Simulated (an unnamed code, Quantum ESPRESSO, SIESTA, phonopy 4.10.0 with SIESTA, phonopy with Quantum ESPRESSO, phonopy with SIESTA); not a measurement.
# NaCl (Fm-3m): what a setting does to phonons from forces, part 2 of 3

Which setting is enough for the force constants of NaCl (Fm-3m)?

Quantum ESPRESSO 7.5; DFT PBEsol, plane waves, GBRV ultrasoft pseudopotentials (first level; the others are named where they enter).

So far, highest optical zone-centre mode (no LO-TO term) (cm⁻¹): step 5 (from forces to phonons, Quantum ESPRESSO PBEsol (own cell)) 167; step 7 (force constants by phonopy, energy shift 0.001 Ry) 175.

The database entry behind the starting cell differs from later determinations by our own check (an axis about 0.4 % short against later determinations), so it need not match the best structure at ambient conditions.

## Step 8: The two compared: Quantum ESPRESSO PBEsol GBRV ultrasoft 45 (own cell) and SIESTA PBEsol SZ, shift 0.001 Ry

Both runs label their modes, so like is set beside like.

Numbers from this step:

| Property | Result |
| --- | --- |
| root-mean-square difference | 7.89 cm⁻¹ |
| largest difference | 7.89 cm⁻¹ |

Optical modes, paired by symmetry label. Frequencies side by side, by row:

```
q (reciprocal lattice)  mode  Quantum ESPRESSO PBEsol GBRV ultrasoft 45 (own cell) (cm⁻¹)  SIESTA PBEsol SZ, shift 0.001 Ry (cm⁻¹)
                 0 0 0     4                                                        166.9                                    174.8
                 0 0 0     5                                                        166.9                                    174.8
                 0 0 0     6                                                        166.9                                    174.8
```

The largest difference on the solved modes is 7.9 cm⁻¹, 4.7 % of the first level's highest frequency, on a mode that goes from 167 to 175 cm⁻¹.

## Step 9: Displaced cells, energy shift 0.005 Ry

Input file forces.py:

```python
import os
import numpy as np
from ase.io import read, write
from ase.units import Rydberg
from ase.calculators.siesta import Siesta
from ase.calculators.siesta.parameters import Species
from glob import glob

def calculator(label):
    return Siesta(label='siesta', directory=label, command='mpirun -n 2 siesta < PREFIX.fdf > PREFIX.out', xc='PBEsol', basis_set='SZ',
                  energy_shift=0.005 * Rydberg, mesh_cutoff=800 * Rydberg, spin='non-polarized', pseudo_path=os.path.abspath('pseudo'), symlink_pseudos=True,
                  species=[Species(symbol=e, basis_set='SZ', pseudopotential=e + '.psml') for e in ['Na', 'Cl']],
                  fdf_arguments={'kgrid.MonkhorstPack': ['6 0 0 0.0', '0 6 0 0.0', '0 0 6 0.0'], 'SCF.DM.Tolerance': 1e-6, 'MaxSCFIterations': 200, 'SCF.MustConverge': True,
                                 'ElectronicTemperature': '0.01 eV', 'SCF.Mixer.Weight': 0.2, 'SCF.Mixer.History': 8, 'Diag.ParallelOverK': True,
                                 'Grid.CellSampling': ['0.5 0.5 0.0', '0.5 0.0 0.5', '0.0 0.5 0.5']})

forces = []
for name in sorted(glob('POSCAR-*')):
    atoms = read(name, format='vasp')
    atoms.calc = calculator(name.replace('POSCAR', 'disp'))
    forces.append(atoms.get_forces())
    print(name, 'energy', round(atoms.get_potential_energy(), 6), 'eV  largest force', round(float(abs(forces[-1]).max()), 5), 'eV/A', flush=True)
np.save('forces.npy', np.array(forces))
```

Input file POSCAR:

```
Na Cl
 1.0000000000000000
    -2.8049593000000015    0.0000000000000000    2.8049593000000019
     0.0000000000000000    2.8049593000000019    2.8049593000000015
    -2.8049593000000015    2.8049593000000019    0.0000000000000000
 Na  Cl 
   1   1
Direct
  0.0000000000000000  0.0000000000000000 -0.0000000000000000
  0.5000000000000001  0.5000000000000000  0.5000000000000000
```

Input file displace.py:

```python
import phonopy
from phonopy.interface.calculator import read_crystal_structure, write_supercells_with_displacements

cell, info = read_crystal_structure('POSCAR', interface_mode='vasp')
ph = phonopy.Phonopy(cell, supercell_matrix=[1, 1, 1], primitive_matrix='P')
ph.generate_displacements(distance=0.02)
write_supercells_with_displacements('vasp', ph.supercell, ph.supercells_with_displacements)
ph.save('phonopy_disp.yaml')
print(len(ph.supercells_with_displacements), 'displaced supercells of', len(ph.supercell), 'atoms')
```

Run with:

```sh
python displace.py
python forces.py
```

Log:

```text
POSCAR-001 energy -1688.786383 eV  largest force 0.02203 eV/A
POSCAR-002 energy -1688.786413 eV  largest force 0.02057 eV/A
```

The largest force components lie between 0.021 and 0.022 eV/Å.

## Step 10: From forces to phonons, energy shift 0.005 Ry

Input file phonons.py:

```python
import numpy as np
import phonopy

ph = phonopy.load('phonopy_disp.yaml', produce_fc=False, is_nac=False)
f = np.load('forces.npy')
ph.forces = f - f.mean(axis=1, keepdims=True)
ph.produce_force_constants()
ph.symmetrize_force_constants()
ph.run_qpoints([[0, 0, 0]])
print('THz', np.round(ph.qpoints.frequencies[0], 3))
ph.set_irreps([0, 0, 0], degeneracy_tolerance=0.05)
ph.show_irreps()
```

Run with:

```sh
python phonons.py
```

Log:

```text
THz [-0.     0.     0.     5.092  5.092  5.092]

-------------------------------
  Irreducible representations
-------------------------------
q-point: [0. 0. 0.]
Point group: m-3m
Point group at q-point: m-3m

Original rotation matrices:

     1         2         3         4         5         6
 --------  --------  --------  --------  --------  --------
  1  0  0  -1  0  0   1  1  1  -1 -1 -1   0  1  0   0 -1  0
  0  1  0   0 -1  0   0  0 -1   0  0  1   1  0  0  -1  0  0
  0  0  1   0  0 -1  -1  0  0   1  0  0  -1 -1 -1   1  1  1

     7         8         9        10        11        12
 --------  --------  --------  --------  --------  --------
[...]
13        14        15        16        17        18
 --------  --------  --------  --------  --------  --------
[...]
37        38        39        40        41        42
[...]
43        44        45        46        47        48
[...]
Transformation matrix:

-0.500  0.000 -0.500
 0.000  0.500  0.500
 0.500  0.500  0.000

[...]
C4        S4       C4^2       sgh       C2        sgd
[...]
C4^2       sgh       C2        sgd       C3        S6
[...]
C2        sgd       C3        S6        C4        S4
[...]
C3        S6        C2        sgd       C3        S6
[...]
C4        S4        C3        S6        C4        S4
[...]
C3        S6        C2        sgd       C3        S6
 --------  --------  --------  --------  --------  --------
[...]
C2        sgd       C3        S6        C4        S4
 --------  --------  --------  --------  --------  --------
[...]
0  0 -1   0  0  1   0  0 -1   0  0  1   0  0 -1   0  0  1
  0 -1  0   0  1  0  -1  0  0   1  0  0   0  1  0   0 -1  0

Character table:

  1 (  -0.000): T1u
    ( 3,   0.0) ( 3, 180.0) ( 1,   0.0) ( 1, 180.0) ( 1, 180.0) ( 1,   0.0)
    ( 1,   0.0) ( 1, 180.0) ( 1, 180.0) ( 1,   0.0) ( 1, 180.0) ( 1,   0.0)
    ( 1, 180.0) ( 1,   0.0) ( 1, 180.0) ( 1,   0.0) ( 0,   0.0) ( 0,   0.0)
[...]
4 (   5.092): T1u
[...]
( 0,   0.0) ( 0,   0.0) ( 1, 180.0) ( 1,   0.0) ( 0,   0.0) ( 0,   0.0)
    ( 1, 180.0) ( 1,   0.0) ( 0,   0.0) ( 0,   0.0) ( 1,   0.0) ( 1, 180.0)
```

The highest optical mode goes from 166.9 cm⁻¹ in the first run to 169.8 cm⁻¹ in the same cell.

## Step 11: Side by side: Quantum ESPRESSO PBEsol GBRV ultrasoft 45 (own cell) and SIESTA PBEsol SZ, shift 0.005 Ry

Modes are paired by rank here, not by symmetry.

Worked out from the results:

| Item | Value |
| --- | --- |
| root-mean-square difference | 2.97 cm⁻¹ |
| largest difference | 2.97 cm⁻¹ |

Mode numbers are those of the first run; the acoustic modes at Γ are left out. Frequencies side by side, by row:

```
q (reciprocal lattice)  mode  Quantum ESPRESSO PBEsol GBRV ultrasoft 45 (own cell) (cm⁻¹)  SIESTA PBEsol SZ, shift 0.005 Ry (cm⁻¹)
                 0 0 0     4                                                        166.9                                    169.8
                 0 0 0     5                                                        166.9                                    169.8
                 0 0 0     6                                                        166.9                                    169.8
```

The largest difference on the solved modes is 3.0 cm⁻¹, 1.8 % of the first level's highest frequency.

## Step 12: Displaced cells, energy shift 0.01 Ry

forces.py: that of step 9 with these lines changed.

```diff
@@ -10,3 +10,3 @@
     return Siesta(label='siesta', directory=label, command='mpirun -n 2 siesta < PREFIX.fdf > PREFIX.out', xc='PBEsol', basis_set='SZ',
-                  energy_shift=0.005 * Rydberg, mesh_cutoff=800 * Rydberg, spin='non-polarized', pseudo_path=os.path.abspath('pseudo'), symlink_pseudos=True,
+                  energy_shift=0.01 * Rydberg, mesh_cutoff=800 * Rydberg, spin='non-polarized', pseudo_path=os.path.abspath('pseudo'), symlink_pseudos=True,
                   species=[Species(symbol=e, basis_set='SZ', pseudopotential=e + '.psml') for e in ['Na', 'Cl']],
```

POSCAR is that of step 9.

displace.py is that of step 9.

Run with:

```sh
python displace.py
python forces.py
```

Log:

```text
POSCAR-001 energy -1687.688928 eV  largest force 0.02182 eV/A
POSCAR-002 energy -1687.688962 eV  largest force 0.0201 eV/A
```

The largest force components lie between 0.020 and 0.022 eV/Å.

## Step 13: Force constants by phonopy, energy shift 0.01 Ry

phonons.py is that of step 10.

Run with:

```sh
python phonons.py
```

Log:

```text
THz [-0.    0.    0.    5.04  5.04  5.04]

-------------------------------
  Irreducible representations
-------------------------------
q-point: [0. 0. 0.]
Point group: m-3m
Point group at q-point: m-3m

Original rotation matrices:

     1         2         3         4         5         6
 --------  --------  --------  --------  --------  --------
  1  0  0  -1  0  0   1  1  1  -1 -1 -1   0  1  0   0 -1  0
  0  1  0   0 -1  0   0  0 -1   0  0  1   1  0  0  -1  0  0
  0  0  1   0  0 -1  -1  0  0   1  0  0  -1 -1 -1   1  1  1

     7         8         9        10        11        12
 --------  --------  --------  --------  --------  --------
[...]
13        14        15        16        17        18
 --------  --------  --------  --------  --------  --------
[...]
37        38        39        40        41        42
[...]
43        44        45        46        47        48
[...]
Transformation matrix:

-0.500  0.000 -0.500
 0.000  0.500  0.500
 0.500  0.500  0.000

Rotation matrices after transformation matrix:

[...]
C4        S4       C4^2       sgh       C2        sgd
[...]
C4^2       sgh       C2        sgd       C3        S6
[...]
C2        sgd       C3        S6        C4        S4
[...]
C3        S6        C2        sgd       C3        S6
[...]
C4        S4        C3        S6        C4        S4
[...]
C3        S6        C2        sgd       C3        S6
 --------  --------  --------  --------  --------  --------
[...]
C2        sgd       C3        S6        C4        S4
 --------  --------  --------  --------  --------  --------
[...]
0  0 -1   0  0  1   0  0 -1   0  0  1   0  0 -1   0  0  1
  0 -1  0   0  1  0  -1  0  0   1  0  0   0  1  0   0 -1  0

Character table:

  1 (   0.000): T1u
    ( 3,   0.0) ( 3, 180.0) ( 1,   0.0) ( 1, 180.0) ( 1, 180.0) ( 1,   0.0)
    ( 1,   0.0) ( 1, 180.0) ( 1, 180.0) ( 1,   0.0) ( 1, 180.0) ( 1,   0.0)
    ( 1, 180.0) ( 1,   0.0) ( 1, 180.0) ( 1,   0.0) ( 0,   0.0) ( 0,   0.0)
[...]
4 (   5.040): T1u
[...]
( 0,   0.0) ( 0,   0.0) ( 1, 180.0) ( 1,   0.0) ( 0,   0.0) ( 0,   0.0)
    ( 1, 180.0) ( 1,   0.0) ( 0,   0.0) ( 0,   0.0) ( 1,   0.0) ( 1, 180.0)
```

The highest optical mode goes from 166.9 cm⁻¹ in the first run to 168.1 cm⁻¹ in the same cell.

## Step 14: Side by side: Quantum ESPRESSO PBEsol GBRV ultrasoft 45 (own cell) and SIESTA PBEsol SZ, shift 0.01 Ry

Modes are paired by rank here, not by symmetry.

Worked out from the results:

```yaml
root_mean_square_difference: 1.25 cm⁻¹
largest_difference: 1.25 cm⁻¹
```

Mode numbers are those of the first run; the acoustic modes at Γ are left out. Frequencies side by side, by row:

```
q (reciprocal lattice)  mode  Quantum ESPRESSO PBEsol GBRV ultrasoft 45 (own cell) (cm⁻¹)  SIESTA PBEsol SZ, shift 0.01 Ry (cm⁻¹)
                 0 0 0     4                                                        166.9                                   168.1
                 0 0 0     5                                                        166.9                                   168.1
                 0 0 0     6                                                        166.9                                   168.1
```

The largest difference on the solved modes is 1.25 cm⁻¹, 0.75 % of the first level's highest frequency.

## Step 15: Forces on displaced atoms, energy shift 0.02 Ry

forces.py: that of step 12 with these lines changed.

```diff
@@ -10,3 +10,3 @@
     return Siesta(label='siesta', directory=label, command='mpirun -n 2 siesta < PREFIX.fdf > PREFIX.out', xc='PBEsol', basis_set='SZ',
-                  energy_shift=0.01 * Rydberg, mesh_cutoff=800 * Rydberg, spin='non-polarized', pseudo_path=os.path.abspath('pseudo'), symlink_pseudos=True,
+                  energy_shift=0.02 * Rydberg, mesh_cutoff=800 * Rydberg, spin='non-polarized', pseudo_path=os.path.abspath('pseudo'), symlink_pseudos=True,
                   species=[Species(symbol=e, basis_set='SZ', pseudopotential=e + '.psml') for e in ['Na', 'Cl']],
```

POSCAR is that of step 12.

displace.py is that of step 12.

Run with:

```sh
python displace.py
python forces.py
```

Log:

```text
POSCAR-001 energy -1685.325142 eV  largest force 0.01609 eV/A
POSCAR-002 energy -1685.325187 eV  largest force 0.0141 eV/A
```

The largest force components lie between 0.014 and 0.016 eV/Å. The forces don't sum to zero: up to 0.0021 eV/Å is left over, a ripple of the grid that the frequencies inherit.

## Step 16: From forces to phonons, energy shift 0.02 Ry

phonons.py is that of step 13.

Run with:

```sh
python phonons.py
```

Log:

```text
THz [0.    0.    0.    4.248 4.248 4.248]

-------------------------------
  Irreducible representations
-------------------------------
q-point: [0. 0. 0.]
Point group: m-3m
Point group at q-point: m-3m

Original rotation matrices:

     1         2         3         4         5         6
 --------  --------  --------  --------  --------  --------
  1  0  0  -1  0  0   1  1  1  -1 -1 -1   0  1  0   0 -1  0
  0  1  0   0 -1  0   0  0 -1   0  0  1   1  0  0  -1  0  0
  0  0  1   0  0 -1  -1  0  0   1  0  0  -1 -1 -1   1  1  1

     7         8         9        10        11        12
 --------  --------  --------  --------  --------  --------
[...]
13        14        15        16        17        18
 --------  --------  --------  --------  --------  --------
[...]
37        38        39        40        41        42
[...]
43        44        45        46        47        48
[...]
Transformation matrix:

-0.500  0.000 -0.500
 0.000  0.500  0.500
 0.500  0.500  0.000

Rotation matrices after transformation matrix:

[...]
C4        S4       C4^2       sgh       C2        sgd
[...]
C4^2       sgh       C2        sgd       C3        S6
[...]
C2        sgd       C3        S6        C4        S4
[...]
C3        S6        C2        sgd       C3        S6
[...]
C4        S4        C3        S6        C4        S4
[...]
C3        S6        C2        sgd       C3        S6
 --------  --------  --------  --------  --------  --------
[...]
C2        sgd       C3        S6        C4        S4
 --------  --------  --------  --------  --------  --------
[...]
0  0 -1   0  0  1   0  0 -1   0  0  1   0  0 -1   0  0  1
  0 -1  0   0  1  0  -1  0  0   1  0  0   0  1  0   0 -1  0

Character table:

  1 (  -0.000): T1u
    ( 3,   0.0) ( 3, 180.0) ( 1,   0.0) ( 1, 180.0) ( 1, 180.0) ( 1,   0.0)
    ( 1,   0.0) ( 1, 180.0) ( 1, 180.0) ( 1,   0.0) ( 1, 180.0) ( 1,   0.0)
    ( 1, 180.0) ( 1,   0.0) ( 1, 180.0) ( 1,   0.0) ( 0,   0.0) ( 0,   0.0)
[...]
4 (   4.248): T1u
[...]
( 0,   0.0) ( 0,   0.0) ( 1, 180.0) ( 1,   0.0) ( 0,   0.0) ( 0,   0.0)
    ( 1, 180.0) ( 1,   0.0) ( 0,   0.0) ( 0,   0.0) ( 1,   0.0) ( 1, 180.0)
```

The highest optical mode goes from 167 cm⁻¹ in the first run to 142 cm⁻¹ in the same cell.

## Step 17: The two compared: Quantum ESPRESSO PBEsol GBRV ultrasoft 45 (own cell) and SIESTA PBEsol SZ, shift 0.02 Ry

Numbers from this step:

* root-mean-square difference: 25.17 cm⁻¹
* largest difference: 25.17 cm⁻¹

Optical modes, paired by symmetry label. Frequencies side by side, by row:

```
q (reciprocal lattice)  mode  Quantum ESPRESSO PBEsol GBRV ultrasoft 45 (own cell) (cm⁻¹)  SIESTA PBEsol SZ, shift 0.02 Ry (cm⁻¹)
                 0 0 0     4                                                        166.9                                   141.7
                 0 0 0     5                                                        166.9                                   141.7
                 0 0 0     6                                                        166.9                                   141.7
```

The largest difference on the solved modes is 25.2 cm⁻¹, 15 % of the first level's highest frequency, on a mode that goes from 167 to 142 cm⁻¹.

(Part 2 of 3 ends here.)

[Host names and launcher messages were left out of these logs when they were recorded.]

[Logs are printed without paths, hosts, clocks, repeated set-up lines and the standing remarks that a program may print on its own settings, such as how far it seeks lower states.]

[Hosts, paths, dates, database ids (printed as entryN), source tags and the programs' standing remarks are cut or masked in the printed files.]
